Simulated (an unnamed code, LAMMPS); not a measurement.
## A frame of liquid Al2O3 from 2500 K, run at 600 K (95 atoms): a short ab initio trajectory

How do the atoms of a frame of liquid Al2O3 from 2500 K, run at 600 K (95 atoms) move, and what local order do they keep?

Main program and level: unnamed code; Kohn-Sham DFT, PBE, PAW (set soft_2), plane waves.

Most raw output is cut from this account.

**1. Starting point**

The cell holds 95 atoms: 38 Al and 57 O. Cell: a = 10.461 Å, b = 10.461 Å, c = 10.461 Å, α = 90.0°, β = 90.0°, γ = 90.0°. 95 atoms (38 Al, 57 O) placed at random at 2.81 g/cm³, melted at 4500 K for 20 ps at fixed volume with the Morse and Coulomb pair potential with partial charges (Pedone, Malavasi, Menziani, Cormack and Segre, J. Phys. Chem. B 110, 11780 (2006)). Snapshot at the end of a hold of 20 ps at 2500 K and fixed volume.

Limits known from the start: The starting topology of bonds comes from the classical model. The cell was made at 2500 K but the dynamics is set to 600 K: the trajectory isn't one at 2500 K. Sampling is at Γ alone, for a cell whose shortest periodic width is 10 Å.

**2. The classical run that made the cell**

A classical potential makes the cell.

This step: classical MD, Morse and Coulomb pair potential with partial charges (Pedone, Malavasi, Menziani, Cormack and Segre, J. Phys. Chem. B 110, 11780 (2006)) (LAMMPS 22 Jul 2025 - Update 4).

File in.lmp:

```
# melt-quench of Al38O57
units metal
atom_style charge
boundary p p p
region box block 0 10.4611 0 10.4611 0 10.4611
create_box 2 box
mass 1 26.9815   # Al
mass 2 15.9990   # O
create_atoms 1 random 38 651279 NULL overlap 1.5 maxtry 2000
create_atoms 2 random 57 651286 NULL overlap 1.5 maxtry 2000
pair_style hybrid/overlay pedone 5.5 coul/long 8.0
pair_coeff * * coul/long
pair_coeff 1 2 pedone 0.361581 1.900442 2.164818 0.9   # Al-O
pair_coeff 2 2 pedone 0.042395 1.379316 3.618701 22   # O-O
set type 1 charge 1.8
set type 2 charge -1.2
kspace_style pppm 1.0e-4
neigh_modify delay 0 every 1 check yes
thermo_style custom step time temp pe press density
thermo_modify norm yes
timestep 0.002
thermo 100
min_style cg
minimize 1e-4 1e-4 200 2000
reset_timestep 0
velocity all create 4500 651280 mom yes dist gaussian
fix lim all nve/limit 0.05
fix lan all langevin 4500 4500 0.2 651281 zero yes
thermo 500
run 1000 post no
unfix lim
unfix lan
thermo 1666
fix md all nvt temp 4500 4500 0.2
run 10000 post no
unfix md
thermo 1666
fix md all nvt temp 4500 2500 0.2
run 5000 post no
unfix md
compute msd all msd com yes
thermo 2500
fix md all nvt temp 2500 2500 0.2
run 10000 post no
print "== T2500: mean square displacement over the hold $(c_msd[4]:%.2f) A^2"
unfix md
uncompute msd
write_dump all custom T2500.dump id type xs ys zs modify sort id
```

On the command line:

```
$ lmp -in in.lmp -log none -nocite
```

**3. Single point at the start**

A single point comes first, to see the forces before anything moves.

File input.yaml:

```yaml
crystal:
  lattice:
    - [10.4611, 0.0, 0.0]
    - [0.0, 10.4611, 0.0]
    - [0.0, 0.0, 10.4611]
  atoms:
    - { symbol: Al, position: [0.87532, 0.01949, 0.36457] }
    - { symbol: Al, position: [0.64019, 0.807, 0.58795] }
    - { symbol: Al, position: [0.52206, 0.54715, 0.49682] }
    - { symbol: Al, position: [0.03395, 0.3073, 0.32816] }
    - { symbol: Al, position: [0.43102, 0.80388, 0.41156] }
    - { symbol: Al, position: [0.80294, 0.0117, 0.69281] }
    - { symbol: Al, position: [0.09131, 0.50111, 0.60307] }
    - { symbol: Al, position: [0.02628, 0.61172, 0.29764] }
    - { symbol: Al, position: [0.96377, 0.11417, 0.83919] }
    - { symbol: Al, position: [0.56193, 0.44666, 0.75629] }
    - { symbol: Al, position: [0.07314, 0.22329, 0.58461] }
    - { symbol: Al, position: [0.63549, 0.97069, 0.87413] }
    - { symbol: Al, position: [0.11305, 0.90508, 0.44798] }
    - { symbol: Al, position: [0.48008, 0.04429, 0.65557] }
    - { symbol: Al, position: [0.50582, 0.23892, 0.97068] }
    - { symbol: Al, position: [0.15694, 0.87196, 0.95729] }
    - { symbol: Al, position: [0.60593, 0.33559, 0.42377] }
    - { symbol: Al, position: [0.87336, 0.5384, 0.82453] }
    - { symbol: Al, position: [0.8435, 0.34319, 0.62936] }
    - { symbol: Al, position: [0.7827, 0.14899, 0.06662] }
    - { symbol: Al, position: [0.7479, 0.65998, 0.29796] }
    - { symbol: Al, position: [0.39201, 0.29736, 0.25772] }
    - { symbol: Al, position: [0.90862, 0.73094, 0.59442] }
    - { symbol: Al, position: [0.28747, 0.54153, 0.39381] }
    - { symbol: Al, position: [0.39972, 0.81395, 0.79737] }
    - { symbol: Al, position: [0.33596, 0.60301, 0.65078] }
    - { symbol: Al, position: [0.32618, 0.03732, 0.13944] }
    - { symbol: Al, position: [0.24523, 0.12773, 0.8673] }
    - { symbol: Al, position: [0.64938, 0.41262, 0.16256] }
    - { symbol: Al, position: [0.92895, 0.33834, 0.09541] }
    - { symbol: Al, position: [0.04065, 0.01007, 0.18646] }
    - { symbol: Al, position: [0.24861, 0.39483, 0.84943] }
    - { symbol: Al, position: [0.55251, 0.04192, 0.36839] }
    - { symbol: Al, position: [0.92782, 0.65834, 0.05007] }
    - { symbol: Al, position: [0.28115, 0.13871, 0.4401] }
    - { symbol: Al, position: [0.51034, 0.78941, 0.13263] }
    - { symbol: Al, position: [0.62873, 0.67267, 0.94422] }
    - { symbol: Al, position: [0.29865, 0.53843, 0.13232] }
    - { symbol: O, position: [0.18649, 0.95401, 0.10494] }
    - { symbol: O, position: [0.17747, 0.26228, 0.81083] }
    - { symbol: O, position: [0.03961, 0.78388, 0.00892] }
    - { symbol: O, position: [0.56609, 0.19248, 0.35292] }
    - { symbol: O, position: [0.52546, 0.60079, 0.85636] }
    - { symbol: O, position: [0.03716, 0.97379, 0.34902] }
    - { symbol: O, position: [0.38018, 0.07923, 0.78517] }
    - { symbol: O, position: [0.35251, 0.16123, 0.9988] }
    - { symbol: O, position: [0.16925, 0.63066, 0.26024] }
    - { symbol: O, position: [0.66362, 0.54373, 0.07805] }
    - { symbol: O, position: [0.16862, 0.30072, 0.46643] }
    - { symbol: O, position: [0.15193, 0.07741, 0.56162] }
    - { symbol: O, position: [0.70973, 0.38162, 0.52126] }
    - { symbol: O, position: [0.74874, 0.01692, 0.43816] }
    - { symbol: O, position: [0.50603, 0.89535, 0.52679] }
    - { symbol: O, position: [0.97396, 0.49378, 0.97651] }
    - { symbol: O, position: [0.52406, 0.32126, 0.84528] }
    - { symbol: O, position: [0.46824, 0.9409, 0.23816] }
    - { symbol: O, position: [0.31008, 0.84834, 0.91234] }
    - { symbol: O, position: [0.60826, 0.1157, 0.98097] }
    - { symbol: O, position: [0.42431, 0.13752, 0.52816] }
    - { symbol: O, position: [0.85768, 0.02921, 0.19194] }
    - { symbol: O, position: [0.43337, 0.64288, 0.11763] }
    - { symbol: O, position: [0.63654, 0.6575, 0.57795] }
    - { symbol: O, position: [0.79831, 0.38644, 0.76664] }
    - { symbol: O, position: [0.03022, 0.83035, 0.54698] }
    - { symbol: O, position: [0.2711, 0.44723, 0.0064] }
    - { symbol: O, position: [0.65066, 0.05219, 0.69224] }
    - { symbol: O, position: [0.76087, 0.30071, 0.14596] }
    - { symbol: O, position: [0.94594, 0.2202, 0.41663] }
    - { symbol: O, position: [0.80078, 0.65663, 0.91491] }
    - { symbol: O, position: [0.46119, 0.40241, 0.41792] }
    - { symbol: O, position: [0.0064, 0.36692, 0.61534] }
    - { symbol: O, position: [0.28285, 0.42649, 0.25943] }
    - { symbol: O, position: [0.931, 0.22561, 0.97313] }
    - { symbol: O, position: [0.28992, 0.91677, 0.41069] }
    - { symbol: O, position: [0.04574, 0.18538, 0.20618] }
    - { symbol: O, position: [0.02601, 0.54332, 0.45412] }
    - { symbol: O, position: [0.78937, 0.83056, 0.65639] }
    - { symbol: O, position: [0.50364, 0.32937, 0.1564] }
    [... 11 atom lines left out ...]
    - { symbol: O, position: [0.32196, 0.14143, 0.27007] }
    - { symbol: O, position: [0.39796, 0.64205, 0.41904] }
    - { symbol: O, position: [0.81574, 0.00276, 0.87557] }
    - { symbol: O, position: [0.98279, 0.41908, 0.22506] }
    - { symbol: O, position: [0.59438, 0.75326, 0.28752] }
    - { symbol: O, position: [0.22328, 0.55023, 0.78387] }
kpoints:
  mp_grid: { grid: [1, 1, 1] }
hamiltonian:
  xc: pbe
scf:
  occupations: { method: fermi_dirac, width: 0.025 }
output:
  forces: true
```

On the command line:

```
$ dft run input.yaml --threads 4 --pin off --max-ram 8192MiB --backend cpu --events-out ev --progress --plain --runs-dir out
```

Elapsed: 9.6 s, on 4 threads of Arm Neoverse V1, shared host; peak memory 1.3 GiB.

Read from the output:

* free energy: -52852.5394 eV
* free energy per atom: -556.3425 eV/atom
* SCF cycles: 10
* r.m.s. force component: 2.564 eV/Å
* longest force: 12.74 eV/Å
* Fermi energy: 5.928 eV

The r.m.s. force component of 2.6 eV/Å sets the starting point.

Neighbours are counted within 2.49 Å (O-Al).

Length of the force by element and coordination:

| element | coordination | atoms | mean length of the force (eV/Å) | spread | least | most |
| --- | --- | --- | --- | --- | --- | --- |
| Al | all | 38 | 4.24 | 2.29 | 0.0825 | 12.7 |
| Al | 3 | 3 | 4.98 | 1.25 | 3.50 | 6.56 |
| Al | 4 | 25 | 4.49 | 2.38 | 1.26 | 12.7 |
| Al | 5 | 10 | 3.41 | 2.08 | 0.0825 | 8.12 |
| O | all | 57 | 3.61 | 2.08 | 0.400 | 9.94 |
| O | 2 | 17 | 4.20 | 2.11 | 0.833 | 8.09 |
| O | 3 | 35 | 3.31 | 2.07 | 0.400 | 9.94 |
| O | 4 | 5 | 3.71 | 1.61 | 2.16 | 6.49 |

**4. Dynamics started at 600 K**

A Langevin thermostat couples each atom to a heat bath, at the price of damped dynamics. The time step is 1.0 fs.

Changes to input.yaml since step 3:

```diff
@@ -15 +15,8 @@
   forces: true
+md:
+  timestep: 1.0
+  n_steps: 400
+  ensemble: nvt_langevin
+  temperature: 600
+  initial_velocities: maxwell_boltzmann
+  seed: 9226
```

Wall time 43 min (4 threads); peak memory 1.4 GiB; 2.8 h of CPU time.

The program notes that it switched symmetry off.

The trajectory, sampled:

| time (fs) | T (K) | potential (meV/atom) |
| --- | --- | --- |
| 0.0 | 594 | 0.0 |
| 27.0 | 1378 | -158.2 |
| 53.0 | 1375 | -202.8 |
| 80.0 | 1180 | -217.2 |
| 107.0 | 986 | -233.9 |
| 133.0 | 855 | -251.1 |
| 160.0 | 883 | -278.3 |
| 187.0 | 785 | -290.2 |
| 213.0 | 739 | -289.0 |
| 240.0 | 760 | -296.6 |
| 267.0 | 687 | -295.9 |
| 293.0 | 719 | -305.6 |
| 320.0 | 660 | -305.4 |
| 347.0 | 612 | -304.6 |
| 373.0 | 645 | -304.1 |
| 400.0 | 704 | -319.0 |

Mean square displacement from the first frame to the last: Al 0.30 Å², O 0.34 Å².

Table of mean square displacement by time lag:

| time lag (fs) | Al (Å²) | O (Å²) |
| --- | --- | --- |
| 1.0 | 8.4e-5 | 1.4e-4 |
| 9.0 | 0.00640 | 0.0107 |
| 17.0 | 0.0197 | 0.0318 |
| 25.0 | 0.0345 | 0.0536 |
| 34.0 | 0.0492 | 0.0732 |
| 42.0 | 0.0603 | 0.0871 |
| 50.0 | 0.0707 | 0.0996 |
| 59.0 | 0.0820 | 0.113 |
| 67.0 | 0.0915 | 0.123 |
| 75.0 | 0.0998 | 0.132 |
| 83.0 | 0.106 | 0.139 |
| 92.0 | 0.112 | 0.146 |
| 100.0 | 0.116 | 0.150 |
| 108.0 | 0.119 | 0.154 |
| 117.0 | 0.123 | 0.157 |
| 125.0 | 0.126 | 0.160 |
| 133.0 | 0.128 | 0.164 |
| 141.0 | 0.131 | 0.169 |
| 150.0 | 0.133 | 0.173 |
| 158.0 | 0.136 | 0.176 |
| 166.0 | 0.140 | 0.179 |
| 175.0 | 0.144 | 0.182 |
| 183.0 | 0.148 | 0.186 |
| 191.0 | 0.151 | 0.189 |
| 200.0 | 0.154 | 0.193 |

Over the second half of 400 fs the temperature averages 714 K with swings of 51 K r.m.s. From first frame to last O has the largest mean square displacement, 0.34 Å² at the end; the farthest move is 1.34 Å. The mean temperature of 714 K lies well off the 600 K of the input, so the thermostat hasn't yet brought the run to equilibrium. The count of bonds goes from 159 in the first frame to 166 in the last, by one set of cutoffs: 6 pairs passed out of them and 13 came within. The run spans 0.40 ps, too short for its means to be equilibrium values.

**5. Distances and neighbours late in the run**

The g(r) is a mean over the second half; what follows it is taken at the last frame.

Bonds before and after, by the cutoffs listed below:

| pair | bonds before | bonds after | mean before (Å) | mean after (Å) | spread before (Å) | spread after (Å) |
| --- | --- | --- | --- | --- | --- | --- |
| O-Al | 159 | 166 | 1.856 | 1.863 | 0.212 | 0.138 |

Density 2.81 g/cm³, 12.05 Å³ an atom.

Mean of 14 frames. g(r), total and by pair (bins of 0.1 Å):

| r (Å) | total | O-O | O-Al | Al-Al |
| --- | --- | --- | --- | --- |
| 1.45 | 0.00 | 0.00 | 0.00 | 0.00 |
| 1.55 | 0.02 | 0.00 | 0.05 | 0.00 |
| 1.65 | 0.81 | 0.00 | 1.69 | 0.00 |
| 1.75 | 3.27 | 0.00 | 6.81 | 0.00 |
| 1.85 | 3.37 | 0.00 | 7.02 | 0.00 |
| 1.95 | 1.37 | 0.00 | 2.86 | 0.00 |
| 2.05 | 0.53 | 0.00 | 1.09 | 0.00 |
| 2.15 | 0.21 | 0.01 | 0.42 | 0.00 |
| 2.25 | 0.09 | 0.03 | 0.16 | 0.00 |
| 2.35 | 0.23 | 0.41 | 0.17 | 0.00 |
| 2.45 | 0.36 | 0.79 | 0.14 | 0.03 |
| 2.55 | 0.54 | 1.24 | 0.09 | 0.29 |
| 2.65 | 0.81 | 1.74 | 0.14 | 0.73 |
| 2.75 | 0.98 | 2.03 | 0.21 | 0.93 |
| 2.85 | 1.35 | 2.65 | 0.28 | 1.65 |
| 2.95 | 1.46 | 2.69 | 0.34 | 2.08 |
| 3.05 | 1.45 | 2.34 | 0.44 | 2.51 |
| 3.15 | 1.35 | 1.79 | 0.55 | 2.79 |
| 3.25 | 1.17 | 1.27 | 0.69 | 2.40 |
| 3.35 | 1.08 | 0.91 | 0.86 | 2.11 |
| 3.45 | 0.97 | 0.87 | 0.93 | 1.31 |
| 3.55 | 0.94 | 0.68 | 1.15 | 0.92 |
| 3.65 | 0.91 | 0.74 | 1.15 | 0.56 |
| 3.75 | 0.81 | 0.59 | 1.10 | 0.48 |
| 3.85 | 0.81 | 0.50 | 1.16 | 0.42 |
| 3.95 | 0.86 | 0.50 | 1.30 | 0.37 |
| 4.05 | 0.91 | 0.49 | 1.36 | 0.52 |
| 4.15 | 1.08 | 0.60 | 1.60 | 0.62 |
| 4.25 | 1.08 | 0.59 | 1.56 | 0.71 |
| 4.35 | 1.06 | 0.61 | 1.51 | 0.71 |
| 4.45 | 1.12 | 0.71 | 1.54 | 0.78 |
| 4.55 | 1.06 | 0.81 | 1.31 | 0.90 |
| 4.65 | 1.07 | 0.92 | 1.25 | 0.90 |
| 4.75 | 0.99 | 0.97 | 1.02 | 0.94 |
| 4.85 | 0.99 | 1.16 | 0.81 | 1.16 |
| 4.95 | 0.95 | 1.19 | 0.72 | 1.08 |
| 5.05 | 0.89 | 1.12 | 0.61 | 1.18 |
| 5.15 | 0.98 | 1.38 | 0.65 | 1.07 |

Bonds by pair of elements; cutoffs follow the first minimum of g(r), held within bounds set by covalent radii, and pairs that aren't listed don't count as bonded:

| pair A-B | cutoff (Å) | bonds | mean length (Å) | spread (Å) | shortest (Å) | B about A | A about B |
| --- | --- | --- | --- | --- | --- | --- | --- |
| O-Al | 2.49 | 166 | 1.86 | 0.138 | 1.63 | 2.91 | 4.37 |

How many atoms have how many bonded neighbours:

| element | mean | 2 | 3 | 4 | 5 | 6 |
| --- | --- | --- | --- | --- | --- | --- |
| Al | 4.37 | 0 | 0 | 25 | 12 | 1 |
| O | 2.91 | 9 | 44 | 4 | 0 | 0 |

Bond angles (no mean is given where the spread exceeds 20°):

| angle | count | mean (°) | spread (°) |
| --- | --- | --- | --- |
| O-Al-O | 285 | - | - |
| Al-O-Al | 165 | 116 | 18.1 |

Oxygen atoms by the number of network formers (Si, P, Ge, B, Al, As, Ga) bound to them:

| network formers bound to O | O atoms | per cent |
| --- | --- | --- |
| 0 | 0 | 0 |
| 1 | 0 | 0 |
| 2 | 9 | 15.8 |
| 3 | 44 | 77.2 |
| 4 | 4 | 7 |

Network units: each former by its oxygen neighbours and how many of them bridge to another former:

| former | O neighbours | bridging O | atoms |
| --- | --- | --- | --- |
| Al | 4 | 4 | 25 |
| Al | 5 | 5 | 12 |
| Al | 6 | 6 | 1 |

Bond length by coordination (bonds to H left out):

| element | coordination | atoms | mean bond length (Å) |
| --- | --- | --- | --- |
| Al | 4 | 25 | 1.81 |
| Al | 5 | 12 | 1.92 |
| Al | 6 | 1 | 2.10 |
| O | 2 | 9 | 1.72 |
| O | 3 | 44 | 1.86 |
| O | 4 | 4 | 2.00 |

Rings of the network by King's shortest-path rule, up to 12 atoms, one path for each pair of neighbours; H, halogens, alkali and alkaline-earth atoms are left out, and the last column divides by all other atoms, bonded or not:

| ring size (atoms) | rings | per network atom |
| --- | --- | --- |
| 4 | 22 | 0.232 |
| 6 | 47 | 0.495 |
| 8 | 66 | 0.695 |
| 10 | 28 | 0.295 |
| 12 | 5 | 0.053 |

For some of the pairs, g(r) has its first main peak near 2.9 Å (O-O), 1.8 Å (O-Al) and 3.1 Å (Al-Al). Counting bonds as in the table, 66 % of Al atoms have 4 and 77 % of O atoms have 3 bonded neighbours. 16 % of the oxygens bridge two formers (Al) and 0 % are non-bridging; 77 % join three; 7 % join four. The commonest Al unit has 4 oxygens, 4 of them shared with other formers (25 of 38 atoms). Bonds at O atoms with 2 neighbours average 1.72 Å, against 2.00 Å at those with 4. Rings of 8 atoms are the most common (39 % of those counted); sizes run from 4 to 12, where the search stops.

(Part 1 of 2 ends here.)

[Logs are printed without paths, hosts, clocks, repeated set-up lines and the standing remarks that a program may print on its own settings, such as how far it seeks lower states.]

[Hosts, paths, dates, database ids (printed as entryN), source tags and the programs' standing remarks are cut or masked in the printed files.]
